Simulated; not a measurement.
Computed results, one entry a study.

```cif
data_lubi2clo4
_symmetry_space_group_name_H-M 'P4/mmm'
_symmetry_Int_Tables_number 123
_cell_length_a 3.8173
_cell_length_b 3.8173
_cell_length_c 8.8108
_cell_angle_alpha 90.000
_cell_angle_beta 90.000
_cell_angle_gamma 90.000
_cell_volume 128.39
loop_
_atom_site_label
_atom_site_type_symbol
_atom_site_symmetry_multiplicity
_atom_site_Wyckoff_symbol
_atom_site_fract_x
_atom_site_fract_y
_atom_site_fract_z
_atom_site_occupancy
Lu1 Lu 1 a 0.00000 0.00000 0.00000 1
Bi1 Bi 2 h 0.50000 0.50000 0.71978 1
Cl1 Cl 1 b 0.00000 0.00000 0.50000 1
O1 O 4 i 0.50000 0.00000 0.84828 1
_calc_subject 'LuBi2ClO4 (P4/mmm): from the cell to its phonons'
_calc_method 'DFT PBEsol, scalar-relativistic, plane waves, PAW; PAW set soft_1'
_calc_program 'unnamed code'
_calc_settings_of_one_run 'cutoff 420 eV, 8×8×4 k-mesh, 4×4×1 q-mesh, fixed occupations, PAW set soft 1'
_calc_cost '2 runs, 31 s in all on 1 × NVIDIA GB200 with 16 threads of Arm Neoverse V2, shared host (the runs of this entry)'
_calc_notes 'The program’s warnings: phonon interpolation lacks quadrupole term. The q mesh is too sparse to interpolate, so only the solved wavevectors are given. The program warns that the interpolation holds no quadrupole term, so branches close to Γ can be off in this crystal. Spin-orbit coupling is left out, which can matter for the heavy elements here. The PAW files were made for PBE and serve the other functionals too. With the macroscopic field of the longitudinal modes the top of the zone-centre spectrum lies at 547 cm⁻¹, against 543 cm⁻¹ without it. These are harmonic frequencies at zero temperature: anharmonic shifts, linewidths and thermal expansion are left out.'
_calc_space_group_within_0p01_a 'P4/mmm'
_calc_volume_per_atom '16.0 Å³'
_calc_gap_on_the_k_mesh '1.15 eV'
_calc_highest_optical_mode_at_the_zone_centre_no_lo_to_term '543 cm⁻¹'
_calc_top_of_the_zone_centre_spectrum_with_the_field '547 cm⁻¹'
_calc_lowest_optical_zone_centre_mode '57.0 cm⁻¹'
_calc_mean_high_frequency_dielectric_constant '5.78'
_calc_mean_static_dielectric_constant '24.2'
_calc_largest_born_charge_third_of_the_trace '4.17 e'
_calc_lowest_mode_on_the_q_mesh_acoustic_modes_at_gamma_apart '40.0 cm⁻¹'
_calc_imaginary_modes_on_the_4x4x1_q_mesh 'none'
```

```cif
data_sb2se3
_symmetry_space_group_name_H-M 'Pnma'
_symmetry_Int_Tables_number 62
_cell_length_a 11.8106
_cell_length_b 3.9784
_cell_length_c 11.3189
_cell_angle_alpha 90.000
_cell_angle_beta 90.000
_cell_angle_gamma 90.000
_cell_volume 531.84
loop_
_atom_site_label
_atom_site_type_symbol
_atom_site_symmetry_multiplicity
_atom_site_Wyckoff_symbol
_atom_site_fract_x
_atom_site_fract_y
_atom_site_fract_z
_atom_site_occupancy
Sb1 Sb 4 c 0.02423 0.25000 0.32892 1
Sb2 Sb 4 c 0.14965 0.75000 0.03747 1
Se1 Se 4 c 0.05293 0.25000 0.86751 1
Se2 Se 4 c 0.12943 0.75000 0.44804 1
Se3 Se 4 c 0.21444 0.25000 0.19587 1
_calc_subject 'Sb2Se3 (Antimonselite, Pnma): from the cell to its phonons'
_calc_method 'DFT PBEsol, scalar-relativistic, plane waves, PAW; PAW set soft_1'
_calc_program 'unnamed code'
_calc_settings_of_one_run 'cutoff 420 eV, 2×8×2 k-mesh, 1×4×1 q-mesh, fixed occupations, PAW set soft 1'
_calc_cost '2 runs, 4.5 min in all on 1 × NVIDIA GB200 with 16 threads of Arm Neoverse V2, shared host (the runs of this entry)'
_calc_notes 'In doubt: the program warns that the response may not be converged on this k-mesh (in some of the runs), which bears on dielectric and field responses. The program’s warnings: phonon interpolation lacks quadrupole term and vibrations at or below zero. The q mesh is too sparse to interpolate, so only the solved wavevectors are given. The program warns that the interpolation holds no quadrupole term, so branches close to Γ can be off in this crystal. Spin-orbit coupling is left out, which can matter for the heavy elements here. The PAW files were made for PBE and serve the other functionals too. In at least one run the field response is not settled by the k meshes in reach, so its dielectric tensor, Born charges and longitudinal modes are rough. These are harmonic frequencies at zero temperature: anharmonic shifts, linewidths and thermal expansion are left out.'
_calc_space_group_within_0p01_a 'Pnma'
_calc_volume_per_atom '26.6 Å³'
_calc_gap_on_the_k_mesh '0.887 eV'
_calc_highest_optical_mode_at_the_zone_centre_no_lo_to_term '215 cm⁻¹'
_calc_top_of_the_zone_centre_spectrum_with_the_field '216 cm⁻¹'
_calc_lowest_optical_zone_centre_mode '17.0 cm⁻¹'
_calc_lowest_mode_on_the_q_mesh_acoustic_modes_at_gamma_apart '17.0 cm⁻¹'
_calc_imaginary_modes_on_the_1x4x1_q_mesh 'none'
```

[Logs are printed without paths, hosts, clocks, repeated set-up lines and the standing remarks that a program may print on its own settings, such as how far it seeks lower states.]

[Hosts, paths, dates, database ids (printed as entryN), source tags and the programs' standing remarks are cut or masked in the printed files.]
